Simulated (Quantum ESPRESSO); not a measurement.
# Core-hole calculation of the O K edge in CdH2O2 (C2), part 4 of 5

Aim: the near-edge shape at the O K edge of CdH2O2 (C2), and what the core hole does to it.

Quantum ESPRESSO 7.5; X-ray absorption near-edge structure, plane-wave PAW LDA, one-electron final states by a Lanczos continued fraction.

So far. Step 8 (Spectrum with FCH, O atom 2): Main maxima below 24 eV (height): 4.3 eV (2.45), 6.9 eV (2.04), 21.5 eV (1.25) and 22.8 eV (1.15).  Step 8 (Spectrum with FCH, O atom 2): The hole costs E(hole) − E(ground) = 528.58 eV, and the lowest empty level of the hole cell lies at 5.05 eV, which puts the zero at 533.63 eV. One term is added: -8.83 eV, since the hole is spin-paired here and a spin-polarised one costs that much less in the free atom (computed apart). The photon energy is then 524.80 eV.

## (11) Supercell with XCH, O atom 2

Level of this step: plane-wave PAW DFT, LDA, scalar-relativistic, self-consistent field (Quantum ESPRESSO).

The holes are 5.8 Å apart. The excited electron is kept in the cell, where it fills the lowest empty states and screens the hole.

Changed against the first core-hole run: core hole to XCH.

scf.in

```
&control
   calculation='scf', prefix='x', pseudo_dir='../pp', outdir='tmp', tprnfor=.true.
/
&system
   ibrav=0, nat=15, ntyp=4, nbnd=49
   ecutwfc=50, ecutrho=560
   occupations='smearing', smearing='gaussian', degauss=0.003
/
&electrons
   conv_thr=1.5e-07, electron_maxstep=120
   mixing_beta=0.5
/
ATOMIC_SPECIES
Cd 1.0 Cd.lda-n-kjpaw.UPF
O0 1.0 O.lda-n-kjpaw-1sch.UPF
O 1.0 O.lda-n-kjpaw.UPF
H 1.0 H.lda-n-kjpaw.UPF
CELL_PARAMETERS angstrom
  2.69023300 -1.76919100 4.78607400
  -0.42858600 3.53838200 4.78607400
  -3.11881900 -5.30757300 0.00000000
ATOMIC_POSITIONS crystal
Cd   0.34094067 0.65905933 0.34094067
Cd   0.67427400 0.32572600 0.67427400
Cd   0.00760733 0.99239267 0.00760733
O0   0.78145933 0.45448967 0.39467233
O    0.11479267 0.12115633 0.72800567
O    0.44812600 0.78782300 0.06133900
O    0.57070633 0.19334467 0.95749333
O    0.90403967 0.86001133 0.29082667
O    0.23737300 0.52667800 0.62416000
H    0.89047800 0.54000200 0.47544900
H    0.22381133 0.20666867 0.80878233
H    0.55714467 0.87333533 0.14211567
H    0.52179567 0.04772433 0.93682467
H    0.85512900 0.71439100 0.27015800
H    0.18846233 0.38105767 0.60349133
K_POINTS automatic
4 4 4 0 0 0
```

On the command line:

```sh
> OMP_NUM_THREADS=1 mpirun --oversubscribe --bind-to none -np 4 pw.x -nk 4 -in scf.in > scf.out
```

The log of the run:

```text
     [... banner and references ...]
[banner, memory and clock lines left out]
G-vector sticks info

     bravais-lattice index     =            0
     lattice parameter (alat)  =      10.9006  a.u.
     unit-cell volume          =    1069.2817 (a.u.)^3
     number of atoms/cell      =           15
     number of atomic types    =            4
     number of electrons       =        79.00
     number of Kohn-Sham states=           49
     kinetic-energy cutoff     =      50.0000  Ry
     charge density cutoff     =     560.0000  Ry
     scf convergence threshold =      1.5E-07
     mixing beta               =       0.5000
     number of iterations used =            8  plain     mixing
     Exchange-correlation= SLA  PZ   NOGX NOGC
                           (   1   1   0   0   0   0   0)

     celldm(1)=  10.900607  celldm(2)=   0.000000  celldm(3)=   0.000000
     celldm(4)=   0.000000  celldm(5)=   0.000000  celldm(6)=   0.000000

     crystal axes: (cart. coord. in units of alat)
               a(1) = (   0.466378  -0.306706   0.829712 )
               a(2) = (  -0.074300   0.613413   0.829712 )
               a(3) = (  -0.540678  -0.920119   0.000000 )

     reciprocal axes: (cart. coord. in units 2 pi/alat)
               b(1) = (  0.924766 -0.543408  0.484557 )
               b(2) = ( -0.924766  0.543408  0.720680 )
               b(3) = ( -0.924766 -0.543408  0.318934 )

     PseudoPot. #1 for Cd:     Pseudo is Projector augmented-wave + core cor, Zval = 12.0

     ../pp/O.lda-n-kjpaw-1sch.UPF
     Pseudo is Projector augmented-wave + core cor, Zval =  7.0
     Shape of augmentation charge: PSQ
[...]
Davidson diagonalization with overlap
     ethr =  5.81E-10,  avg # of iterations =  5.1

     End of self-consistent calculation

          k = 0.0000 0.0000 0.0000 (  6367 PWs)   bands (ev):

   -18.9385 -13.9184 -13.5411 -13.4116 -13.3125 -13.1037  -6.2619  -3.7860
    -3.6921  -3.1543  -2.6145  -2.5654  -2.4706  -2.2908  -2.2710  -2.0977
    -2.0751  -1.8643  -1.8260  -1.8032  -1.7662  -1.6774  -1.5953  -1.5725
    -0.9041  -0.4921  -0.4265  -0.2624  -0.0244   0.9113   1.2376   2.2012
     2.2875   2.5792   2.8113   2.9178   3.0155   3.3716   3.6442   4.9301
     9.6732   9.8277   9.9265  10.4099  11.3179  11.6382  11.8078  11.9530
    12.3616

     [... bands of 35 further k-points ...]

     the Fermi energy is     7.2343 ev

!    total energy              =   -1376.96360295 Ry
     total all-electron energy =    -34403.465462 Ry
     estimated scf accuracy    <       0.00000011 Ry
     smearing contrib. (-TS)   =      -0.00008540 Ry
     internal energy E=F+TS    =   -1376.96351755 Ry

     The total energy is F=E-TS. E is the sum of the following terms:
     one-electron contribution =    -192.63704928 Ry
     hartree contribution      =     156.90679945 Ry
     xc contribution           =    -117.69918746 Ry
     ewald contribution        =    -348.38037534 Ry
     one-center paw contrib.   =    -875.15370493 Ry

     convergence has been achieved in  12 iterations

     Forces acting on atoms (cartesian axes, Ry/au):

     atom    1 type  1   force =    -0.01907264    0.03451535   -0.02549100
     atom    2 type  1   force =    -0.02620712   -0.04333258   -0.02689296
     atom    3 type  1   force =     0.04809747    0.00119185   -0.03105945
[...]
atom   14 type  4   force =     0.00462935    0.01421379   -0.00161914
     atom   15 type  4   force =     0.00489208   -0.01104419   -0.01189118

     Total force =     0.120686     Total SCF correction =     0.001277

     XML data file, charge density, pseudopotentials, collected wavefunctions
```

It took 1.9 min on 4 MPI ranks of Arm Neoverse V1, shared host; peak memory 0.39 GiB; 7.7 min of CPU time.

Energy with the hole: -468082.993 eV, cores included.

## (12) Excitation energy, O atom 2

With the excited electron kept in the cell the system stays neutral, and the energy difference is an excitation energy by itself. In a small cell that electron takes up a good share of the lowest empty band, or all of one, which shifts the value from the true onset.

The total-energy difference is 535.08 eV. With the free-atom term of -8.83 eV for this edge, the photon energy is 526.25 eV.

## (13) Reference energy of the cell

The cell and mesh change for the next run, so it gets a reference energy of its own.

scf.in

```
&control
   calculation='scf', prefix='x', pseudo_dir='../pp', outdir='tmp', tprnfor=.true.
/
&system
   ibrav=0, nat=5, ntyp=3, nbnd=17
   ecutwfc=50, ecutrho=560
   occupations='fixed'
/
&electrons
   conv_thr=5.0e-08, electron_maxstep=120
   mixing_beta=0.5
/
ATOMIC_SPECIES
Cd 1.0 Cd.lda-n-kjpaw.UPF
O 1.0 O.lda-n-kjpaw.UPF
H 1.0 H.lda-n-kjpaw.UPF
CELL_PARAMETERS angstrom
  0.00000000 -3.53838200 0.00000000
  -3.11881900 1.76919100 0.00000000
  0.42858600 0.00000000 -4.78607400
ATOMIC_POSITIONS crystal
Cd   0.02282200 0.00000000 0.00000000
O    0.33485500 0.61321300 0.76405100
O    0.72164200 0.38678700 0.23594900
H    0.41089600 0.58497100 0.56952000
H    0.82592500 0.41502900 0.43048000
K_POINTS automatic
6 6 4 0 0 0
```

The log of the run:

```text
     [... banner and references ...]
[banner, memory and clock lines left out]
using ibrav=0 with symmetry is DISCOURAGED, use correct ibrav instead

     G-vector sticks info

     bravais-lattice index     =            0
     lattice parameter (alat)  =       6.6866  a.u.
     unit-cell volume          =     356.4272 (a.u.)^3
     number of atoms/cell      =            5
     number of atomic types    =            3
     number of electrons       =        26.00
[...]
Forces acting on atoms (cartesian axes, Ry/au):

     atom    1 type  1   force =     0.00000000   -0.00243425    0.00000000
     atom    2 type  2   force =     0.00113136    0.00038379   -0.01692613
     atom    3 type  2   force =    -0.00113136    0.00038379    0.01692613
     atom    4 type  3   force =    -0.00086310    0.00083334    0.00539063
     atom    5 type  3   force =     0.00086310    0.00083334   -0.00539063

     Total force =     0.025353     Total SCF correction =     0.000525

     XML data file, charge density, pseudopotentials, collected wavefunctions
[key lines of the parts left out:]
!    total energy              =    -455.51596044 Ry
convergence has been achieved in   9 iterations
```

The job ended after 10 s (4 MPI ranks; peak memory 0.16 GiB; 40 s of CPU time).

## (14) Cell with FCH, O atom 2

A smaller cell brings the holes closer; here they are 3.5 Å apart.

Changed against the first core-hole run: supercell atoms from 15 to 5.

scf.in, as its differences from that of step 13:

```diff
@@ -4,5 +4,6 @@
 &system
-   ibrav=0, nat=5, ntyp=3, nbnd=17
+   ibrav=0, nat=5, ntyp=4, nbnd=17
    ecutwfc=50, ecutrho=560
    occupations='fixed'
+   tot_charge=1
 /
@@ -14,2 +15,3 @@
 Cd 1.0 Cd.lda-n-kjpaw.UPF
+O0 1.0 O.lda-n-kjpaw-1sch.UPF
 O 1.0 O.lda-n-kjpaw.UPF
@@ -22,3 +24,3 @@
 Cd   0.02282200 0.00000000 0.00000000
-O    0.33485500 0.61321300 0.76405100
+O0   0.33485500 0.61321300 0.76405100
 O    0.72164200 0.38678700 0.23594900
```

The log of the run:

```text
     [... banner and references ...]
[banner, memory and clock lines left out]
G-vector sticks info

     bravais-lattice index     =            0
     lattice parameter (alat)  =       6.6866  a.u.
     unit-cell volume          =     356.4272 (a.u.)^3
     number of atoms/cell      =            5
     number of atomic types    =            4
     number of electrons       =        26.00
     number of Kohn-Sham states=           17
     kinetic-energy cutoff     =      50.0000  Ry
[...]
Forces acting on atoms (cartesian axes, Ry/au):

     atom    1 type  1   force =     0.00192691   -0.00434801   -0.10238679
     atom    2 type  2   force =    -0.00142707   -0.00840519    0.03333056
     atom    3 type  3   force =    -0.00595716    0.01219689    0.04551569
     atom    4 type  4   force =     0.00029945    0.00030610    0.01522695
     atom    5 type  4   force =     0.00515787    0.00025020    0.00831361

     Total force =     0.119470     Total SCF correction =     0.000371

     XML data file, charge density, pseudopotentials, collected wavefunctions
[key lines of the parts left out:]
!    total energy              =    -466.42431445 Ry
convergence has been achieved in  11 iterations
```

It took 15 s on 4 MPI ranks; peak memory 0.16 GiB; 61 s of CPU time.

## (15) Spectrum with FCH, O atom 2

Changed against the first core-hole run: supercell atoms from 15 to 5.

xspectra.in

```
&input_xspectra
   calculation='xanes_dipole', edge='K'
   prefix='x', outdir='tmp', xiabs=2, xe0=4.3651
   xonly_plot=.false., x_save_file='xanes.sav'
   xniter=3000, xcheck_conv=20, xerror=0.005
   xcoordcrys=.false., xepsilon(1)=1, xepsilon(2)=0, xepsilon(3)=0
/
&plot
   xnepoint=413, xemin=-10, xemax=45, terminator=.true., cut_occ_states=.true.
   xgamma=0.4
/
&pseudos
   filecore='../O.wfc'
/
&cut_occ
   cut_desmooth=0.1, cut_stepl=0.05, cut_stepu=0.05, cut_ierror=1e-5
/
7 7 5 0 0 0
```

On the command line:

```sh
> OMP_NUM_THREADS=1 mpirun --oversubscribe --bind-to none -np 4 xspectra.x -nk 4 -in xspectra.in > xspectra.out
```

The log of the run:

```text
     [... banner and references ...]
Reading input_file

     calculation: xanes_dipole

     xepsilon  [cartesian coordinates]:   1.000000   0.000000   0.000000

     xonly_plot: FALSE
        => complete calculation: Lanczos + spectrum plot

     filecore (core-wavefunction file): ../O.wfc

     main plot parameters:
        cut_occ_states: TRUE
        gamma_mode:  constant
        -> using xgamma [eV]:  0.40
        xemin [eV]: -10.00
        xemax [eV]:  45.00
        xnepoint:  413
        xe0 [eV]:   4.365100 (energy zero read in input file)

[...]
Results of STEP 1 successfully written in x_save_file
     x_save_file name:
     ->  xanes.sav
     x_save_file version:  2

     ... End STEP 1 ...

     ... Begin STEP 2 ...

     The spectrum is calculated using the following parameters:
        xe0 [eV]:    4.3651
        the occupied states are elimintate from the spectrum
        xemin [eV]: -10.00
        xemax [eV]:  45.00
        xnepoint:  413
        constant broadening parameter [eV]:    0.400
        Core level energy [eV]:  -543.1
         (from electron binding energy of neutral atoms in X-ray data booklet)

     Cross-section successfully written in xanes.dat

     ... End STEP 2 ...

                                END JOB XSpectra
```

Elapsed: 67 s, on 4 MPI ranks; peak memory 0.13 GiB.

These settings depart from the first run's and aren't meant as converged.

Against the first run the r.m.s. difference is 21 %. Another feature, at 7.5 eV (2.14), becomes the highest below 16 eV; the one at 4.3 eV (2.45) is now at 3.9 eV (1.71).

```
E (eV)  first run  this run
  -2.0       0.04      0.04
  -0.5       0.07      0.07
   1.0       0.20      0.21
   2.5       0.72      0.72
   4.0       2.26      1.70
   5.5       1.75      1.79
   7.0       2.03      1.93
   8.5       1.24      1.60
  10.0       0.99      1.24
  11.5       0.77      1.09
  13.0       0.50      0.54
  14.5       0.44      0.48
  16.0       0.52      0.53
  17.5       0.81      0.78
  19.0       0.95      1.02
  20.5       1.03      1.08
  22.0       1.15      1.15
  23.5       1.00      1.09
  25.0       0.88      0.78
  26.5       0.74      0.81
  28.0       0.61      0.65
  29.5       0.74      0.77
  31.0       0.76      0.77
```

## (16) Reference energy of the supercell

The cell, mesh and cutoff change for the next run, so it gets a reference energy of its own.

scf.in

```
&control
   calculation='scf', prefix='x', pseudo_dir='../pp', outdir='tmp', tprnfor=.true.
/
&system
   ibrav=0, nat=15, ntyp=3, nbnd=43
   ecutwfc=35, ecutrho=250
   occupations='fixed'
/
&electrons
   conv_thr=1.5e-07, electron_maxstep=120
   mixing_beta=0.5
/
ATOMIC_SPECIES
Cd 1.0 Cd.lda-n-kjpaw.UPF
O 1.0 O.lda-n-kjpaw.UPF
H 1.0 H.lda-n-kjpaw.UPF
CELL_PARAMETERS angstrom
  2.69023300 -1.76919100 4.78607400
  -0.42858600 3.53838200 4.78607400
  -3.11881900 -5.30757300 0.00000000
ATOMIC_POSITIONS crystal
Cd   0.34094067 0.65905933 0.34094067
Cd   0.67427400 0.32572600 0.67427400
Cd   0.00760733 0.99239267 0.00760733
O    0.78145933 0.45448967 0.39467233
O    0.11479267 0.12115633 0.72800567
O    0.44812600 0.78782300 0.06133900
O    0.57070633 0.19334467 0.95749333
O    0.90403967 0.86001133 0.29082667
O    0.23737300 0.52667800 0.62416000
H    0.89047800 0.54000200 0.47544900
H    0.22381133 0.20666867 0.80878233
H    0.55714467 0.87333533 0.14211567
H    0.52179567 0.04772433 0.93682467
H    0.85512900 0.71439100 0.27015800
H    0.18846233 0.38105767 0.60349133
K_POINTS automatic
4 4 4 0 0 0
```

On the command line:

```sh
> OMP_NUM_THREADS=1 mpirun --oversubscribe --bind-to none -np 4 pw.x -nk 4 -in scf.in > scf.out
```

The log of the run:

```text
     [... banner and references ...]
[banner, memory and clock lines left out]
Found identity + (  0.3333 -0.3333  0.3333) symmetry
     This is a supercell, fractional translations are disabled

     G-vector sticks info

     bravais-lattice index     =            0
     lattice parameter (alat)  =      10.9006  a.u.
     unit-cell volume          =    1069.2817 (a.u.)^3
     number of atoms/cell      =           15
     number of atomic types    =            3
[...]
Forces acting on atoms (cartesian axes, Ry/au):

     atom    1 type  1   force =     0.00000169   -0.00234071    0.00000664
     atom    2 type  1   force =     0.00000061   -0.00234076    0.00000425
     atom    3 type  1   force =     0.00000602   -0.00233291    0.00000688
[...]
atom   14 type  3   force =     0.00086928   -0.00150975   -0.01229000
     atom   15 type  3   force =     0.00086944   -0.00151164   -0.01229321

     Total force =     0.066383     Total SCF correction =     0.000390

     XML data file, charge density, pseudopotentials, collected wavefunctions
[key lines of the parts left out:]
!    total energy              =   -1366.41198443 Ry
convergence has been achieved in  12 iterations
```

The job ended after 53 s (4 MPI ranks; peak memory 0.17 GiB).

(Continued in part 5 of 5.)

[Banner, clock and machine lines of the logs are left out without a mark of their own.]

[Logs are printed without paths, hosts, clocks, repeated set-up lines and the standing remarks that a program may print on its own settings, such as how far it seeks lower states.]

[Hosts, paths, dates, database ids (printed as entryN), source tags and the programs' standing remarks are cut or masked in the printed files.]

[Lists of maxima count a maximum above −3 eV only where it reaches 4 % of the highest in the window and stands out from its surroundings by 2 % of it (1.5 % where it reaches 55 %); shoulders and weaker maxima are passed over, and of the rest the first, up to two pre-edge ones and the few strongest are named.]
